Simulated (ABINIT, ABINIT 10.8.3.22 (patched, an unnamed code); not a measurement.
**Li3OBr (Pm-3m): G0W0 with ABINIT, start to end**

How does a plane-wave GW calculation on Li3OBr (Pm-3m) run from the first input to the gap?

Main program and level: ABINIT 10.8.3.22 (patched build); LDA and many-body steps on it, plane waves.

**1. The starting structure**

It takes space group Pm-3m (No. 221, cubic). The conventional cell has a = 3.949 Å, b = 3.949 Å, c = 3.949 Å, α = 90.00°, β = 90.00°, γ = 90.00°. Li has 2 O at 1.97 Å and 8 Li at 2.79 Å and 4 Br at 2.79 Å nearest. Nearest to Br lie 12 Li at 2.79 Å. Nearest to O lie 6 Li at 1.97 Å. Farther neighbours and most contacts between anions are not listed.

Structure file:

```cif
data_structure
_symmetry_space_group_name_H-M 'P 1'
_symmetry_Int_Tables_number 1
_cell_length_a 3.9486
_cell_length_b 3.9486
_cell_length_c 3.9486
_cell_angle_alpha 90.000
_cell_angle_beta 90.000
_cell_angle_gamma 90.000
_cell_volume 61.57
loop_
_atom_site_label
_atom_site_type_symbol
_atom_site_fract_x
_atom_site_fract_y
_atom_site_fract_z
_atom_site_occupancy
Li1 Li 0.50000 0.00000 0.00000 1
Li2 Li 0.00000 0.00000 0.50000 1
Li3 Li 0.00000 0.50000 0.00000 1
Br4 Br 0.50000 0.50000 0.50000 1
O5 O 0.00000 0.00000 0.00000 1
```

The cell and positions are those that the Materials Project relaxed with its own functionals (PBE, PBE+U or r2SCAN), kept fixed.

**2. Ground state**

This step: ABINIT 10.8.3.22 (patched build); DFT, LDA, plane waves, norm-conserving pseudopotentials.

The ground-state density comes first.

File run.abi:

```
acell 3*1.0 Angstrom
rprim 
  3.948643000000 0.000000000000 0.000000000000
  0.000000000000 3.948643000000 0.000000000000
  0.000000000000 0.000000000000 3.948643000000
ntypat 3
znucl 3 35 8
natom 5
typat 1 1 1 2 3
xred 
  0.500000000000 0.000000000000 0.000000000000
  0.000000000000 0.000000000000 0.500000000000
  0.000000000000 0.500000000000 0.000000000000
  0.500000000000 0.500000000000 0.500000000000
  0.000000000000 0.000000000000 0.000000000000
pp_dirpath "pseudos"
pseudos "Li.upf, Br.upf, O.upf"
ecut 36
ngkpt 6 6 6
nshiftk 1
shiftk 0 0 0
kptopt 1
chksymbreak 0
nband 17
occopt 1
tolvrs 1e-10
nstep 60
prtwf 0
optforces 0
optstress 0
indata_prefix "in"
outdata_prefix "out"
tmpdata_prefix "tmp"
```

The run is started by

```
$ abinit run.abi > log
```

Numbers of over 12 decimals in the logs are rounded to 6 here.

Output:

```text
.Version 10.8.3.22 of ABINIT. v10.8.2 released Aug 2026.

 Symmetries : space group Pm -3 m (#221); Bravais cP (primitive cubic)
================================================================================
 Values of the parameters that define the memory need of the present run
     intxc =       0    ionmov =       0      iscf =       7    lmnmax =       6
     lnmax =       6     mgfft =      45  mpssoang =       3    mqgrid =    3001
     natom =       5  nloc_mem =       1    nspden =       1   nspinor =       1
    nsppol =       1      nsym =      48    n1xccc =    2501    ntypat =       3
    occopt =       1   xclevel =       1
-    mband =          17        mffmem =           1         mkmem =          20
       mpw =        4314          nfft =       91125          nkpt =          20
================================================================================
  Rough estimation (10% accuracy) of disk space for files :
================================================================================

--------------------------------------------------------------------------------
------------- Echo of variables that govern the present computation ------------
--------------------------------------------------------------------------------
 -outvars: echo values of preprocessed input variables --------
            acell      1.8897261259E+00  1.8897261259E+00  1.8897261259E+00 Bohr

      chksymbreak           0
             ecut      3.60000000E+01 Hartree
-          fftalg         112

              ixc       -1012
              kpt      0.00000000E+00  0.00000000E+00  0.00000000E+00
                       1.66666667E-01  0.00000000E+00  0.00000000E+00
                       3.33333333E-01  0.00000000E+00  0.00000000E+00
                       5.00000000E-01  0.00000000E+00  0.00000000E+00
                       1.66666667E-01  1.66666667E-01  0.00000000E+00
                       3.33333333E-01  1.66666667E-01  0.00000000E+00
                       5.00000000E-01  1.66666667E-01  0.00000000E+00
                       3.33333333E-01  3.33333333E-01  0.00000000E+00
                       5.00000000E-01  3.33333333E-01  0.00000000E+00
   [... 9 further rows ...]
                       5.00000000E-01  5.00000000E-01  3.33333333E-01
                       5.00000000E-01  5.00000000E-01  5.00000000E-01
         kptrlatt        6    0    0      0    6    0      0    0    6
          kptrlen      4.47711230E+01
P           mkmem          20
            natom           5
            nband          17
            ngfft          45      45      45
             nkpt          20
            nstep          60
             nsym          48
           ntypat           3
              occ      2.000000  2.000000  2.000000  2.000000  2.000000  2.000000
                       2.000000  2.000000  2.000000  2.000000  2.000000  0.000000
                       0.000000  0.000000  0.000000  0.000000  0.000000
        optforces           0
        optstress           0
            prtwf           0
            rprim      3.9486430000E+00  0.0000000000E+00  0.0000000000E+00
[...]
spgroup         221

           tolvrs      1.00000000E-10

             xred      5.0000000000E-01  0.0000000000E+00  0.0000000000E+00
[...]
znucl        3.00000   35.00000    8.00000

================================================================================

 chkinp: Checking input parameters for consistency.

================================================================================
== DATASET  1 ==================================================================
-   mpi_nproc: 1, omp_nthreads: -1 (-1 if OMP is not activated)

--- !DatasetInfo
iteration_state: {dtset: 1, }
dimensions: {natom: 5, nkpt: 20, mband: 17, nsppol: 1, nspinor: 1, nspden: 1, mpw: 4314, }
cutoff_energies: {ecut:  36.0, pawecutdg:  -1.0, }
electrons: {nelect:   2.20000000E+01, charge:   0.00000000E+00, occopt:   1.00000000E+00, tsmear:   1.00000000E-02, }

 Real(R)+Recip(G) space primitive vectors, cartesian coordinates (Bohr,Bohr^-1):
 R(1)=  7.4618538  0.0000000  0.0000000  G(1)=  0.1340150  0.0000000  0.0000000
 R(2)=  0.0000000  7.4618538  0.0000000  G(2)=  0.0000000  0.1340150  0.0000000
 R(3)=  0.0000000  0.0000000  7.4618538  G(3)=  0.0000000  0.0000000  0.1340150
 Unit cell volume ucvol=  4.1547052E+02 bohr^3
 Angles (23,13,12)=  9.00000000E+01  9.00000000E+01  9.00000000E+01 degrees

 getcut: wavevector=  0.0000  0.0000  0.0000  ngfft=  45  45  45
         ecut(hartree)=     36.000   => boxcut(ratio)=   2.18318

--- Pseudopotential description ------------------------------------------------
- Li Generated using ONCVPSP code by D. R. Hamann
-  3.00000   3.00000  180309                  znucl, zion, pspdat
12 -1012 1 -1 1944                            pspcod,pspxc,lmax,lloc,mmax
     nproj     2     2     0
  pspatm : epsatm=    2.61415252
         --- l  ekb(1:nproj) -->
[...]
pspatm: atomic psp has been read  and splines computed

- Br Generated using ONCVPSP code by D. R. Hamann
- 35.00000   7.00000  180309                  znucl, zion, pspdat
12 -1012 2 -1 1084                            pspcod,pspxc,lmax,lloc,mmax
     nproj     2     2     2
  pspatm : epsatm=   10.24179696
         --- l  ekb(1:nproj) -->
[...]
pspatm: atomic psp has been read  and splines computed

- O Generated using ONCVPSP code by D. R. Hamann
-  8.00000   6.00000  201201                  znucl, zion, pspdat
12 -1012 2 -1 926                             pspcod,pspxc,lmax,lloc,mmax
     nproj     2     2     1
  pspatm : epsatm=    6.27558587
         --- l  ekb(1:nproj) -->
[...]
2   -1.033686
 pspatm: atomic psp has been read  and splines computed

   5.35916489E+02                                ecore*ucvol(ha*bohr**3)
--------------------------------------------------------------------------------

_setup2: Arith. and geom. avg. npw (full set) are    4287.375    4287.348

================================================================================

--- !BeginCycle
iteration_state: {dtset: 1, }
solver: {iscf: 7, nstep: 60, nline: 4, wfoptalg: 0, }
tolerances: {tolvrs: 1.00E-10, }

     iter   Etot(hartree)      deltaE(h)  residm     vres2
 ETOT  1  -53.557090427252    -5.356E+01 4.860E-02 1.993E+03
 ETOT  2  -53.314394639113     2.427E-01 6.711E-02 2.213E+03
 ETOT  3  -53.844843766649    -5.304E-01 1.274E-02 2.325E+02
 ETOT  4  -53.884301625635    -3.946E-02 7.927E-03 6.787E+00
 ETOT  5  -53.885492227502    -1.191E-03 7.114E-04 2.228E+00
 ETOT  6  -53.885915415870    -4.232E-04 3.572E-04 1.183E-01
 ETOT  7  -53.885934596440    -1.918E-05 2.416E-03 3.550E-03
 ETOT  8  -53.885935078310    -4.819E-07 4.698E-04 1.374E-05
 ETOT  9  -53.885935079220    -9.108E-10 1.700E-03 6.884E-08
 ETOT 10  -53.885935079230    -9.848E-12 1.205E-04 7.842E-11

 At SCF step   10       vres2   =  7.84E-11 < tolvrs=  1.00E-10 =>converged.

--- !ResultsGS
iteration_state: {dtset: 1, }
comment   : Summary of ground state results
lattice_vectors:
- [  7.4618538,   0.0000000,   0.0000000, ]
- [  0.0000000,   7.4618538,   0.0000000, ]
- [  0.0000000,   0.0000000,   7.4618538, ]
lattice_lengths: [   7.46185,    7.46185,    7.46185, ]
lattice_angles: [ 90.000,  90.000,  90.000, ] # degrees, (23, 13, 12)
lattice_volume:   4.1547052E+02
convergence: {deltae: -9.848E-12, res2:  7.842E-11, residm:  1.205E-04, diffor:  0.000E+00, }
etotal    :  -5.38859351E+01
entropy   :   0.00000000E+00
fermie    :   6.90579911E-02
cartesian_stress_tensor: null
pressure_GPa: null
xred      :
- [  5.0000E-01,   0.0000E+00,   0.0000E+00, Li]
- [  0.0000E+00,   0.0000E+00,   5.0000E-01, Li]
- [  0.0000E+00,   5.0000E-01,   0.0000E+00, Li]
- [  5.0000E-01,   5.0000E-01,   5.0000E-01, Br]
- [  0.0000E+00,   0.0000E+00,   0.0000E+00,  O]
cartesian_forces: null
force_length_stats: {min: null, max: null, mean: null, }

 Integrated electronic density in atomic spheres:
 ------------------------------------------------
 Atom  Sphere_radius  Integrated_density
[...]
================================================================================

 ----iterations are completed or convergence reached----

 Mean square residual over all n,k,spin=   96.331E-08; max=  12.049E-05
 reduced coordinates (array xred) for    5 atoms
       0.500000000000      0.000000000000      0.000000000000
       0.000000000000      0.000000000000      0.500000000000
       0.000000000000      0.500000000000      0.000000000000
       0.500000000000      0.500000000000      0.500000000000
       0.000000000000      0.000000000000      0.000000000000
 rms dE/dt=  0.0000E+00; max dE/dt=  0.0000E+00; dE/dt below (all hartree)
    1       0.000000000000      0.000000000000      0.000000000000
    2       0.000000000000      0.000000000000      0.000000000000
    3       0.000000000000      0.000000000000      0.000000000000
    4       0.000000000000      0.000000000000      0.000000000000
    5       0.000000000000      0.000000000000      0.000000000000

 cartesian coordinates (angstrom) at end:
    1      1.974322     0.000000     0.000000
    2      0.000000     0.000000     1.974322
    3      0.000000     1.974322     0.000000
    4      1.974322     1.974322     1.974322
    5      0.000000     0.000000     0.000000
 length scales=  1.889726125908  1.889726125908  1.889726125908 bohr
              =  1.000000000000  1.000000000000  1.000000000000 angstroms
 prteigrs : about to open file out_EIG
 Fermi (or HOMO) energy (hartree) =   0.06906   Average Vxc (hartree)=  -0.35888
 Eigenvalues (hartree) for nkpt=  20  k points:
 kpt#   1, nband= 17, wtk=  0.00463, kpt=  0.0000  0.0000  0.0000 (reduced coord)
  -1.49886   -1.49642   -1.49642   -0.48496   -0.44944   -0.03981   -0.03981   -0.03981
   0.05381    0.05381    0.05381    0.23300    0.29443    0.29443    0.48905    0.48933
   0.48956
 prteigrs : prtvol=0 or 1, do not print more k-points.

--- !EnergyTerms
iteration_state     : {dtset: 1, }
comment             : Components of total free energy in Hartree
kinetic             :  3.09836151573784E+01
hartree             :  1.13381706022857E+01
xc                  : -1.42078290322073E+01
Ewald energy        : -3.35274929389317E+01
psp_core            :  1.28990256255483E+00
local_psp           : -3.59312771478535E+01
non_local_psp       : -1.38310242824567E+01
total_energy        : -5.38859350792303E+01
total_energy_eV     : -1.46631099266679E+03
band_energy         : -1.08712711814250E+01

== END DATASET(S) ==============================================================
================================================================================

 -outvars: echo values of variables after computation  --------
           etotal     -5.3885935079E+01
            nband          17
             nkpt          20
          spgroup         221
 [... the other variables as echoed above ...]

 Calculation completed.
```

It took 36 s on 1 MPI rank of Arm Neoverse V2, shared host; peak memory 0.09 GiB.

Numbers from this step:

| Item | Value |
| --- | --- |
| total energy | -1466.3110 eV |
| gap | 4.253 eV |
| k of the valence top | 0.5, 0.5, 0 |
| k of the conduction bottom | 0.5, 0.5, 0 |
| least direct gap | 4.253 eV |

The gap is direct, at (0.500, 0.500, 0.000).

(Continued in part 2 of 3.)

[Paths, hosts, dates, memory and timing lines, banners, echoed tables and standing remarks are left out of the program output.]

[Logs are printed without paths, hosts, clocks, repeated set-up lines and the standing remarks that a program may print on its own settings, such as how far it seeks lower states.]

[Runs of the session that timed out or met a known fault of the program may be left out.]

[Hosts, paths, dates, database ids (printed as entryN), source tags and the programs' standing remarks are cut or masked in the printed files.]

[G0W0 gaps are taken among the corrected bands and points alone; a level outside them can change the order at an edge.]

[Where the unnamed code stands beside ABINIT at settings called matched, ABINIT's density can come from a denser mesh and the files from another edition; pairs whose starting gaps differed by over 0.03 eV were left out, so agreement reads better than it is.]
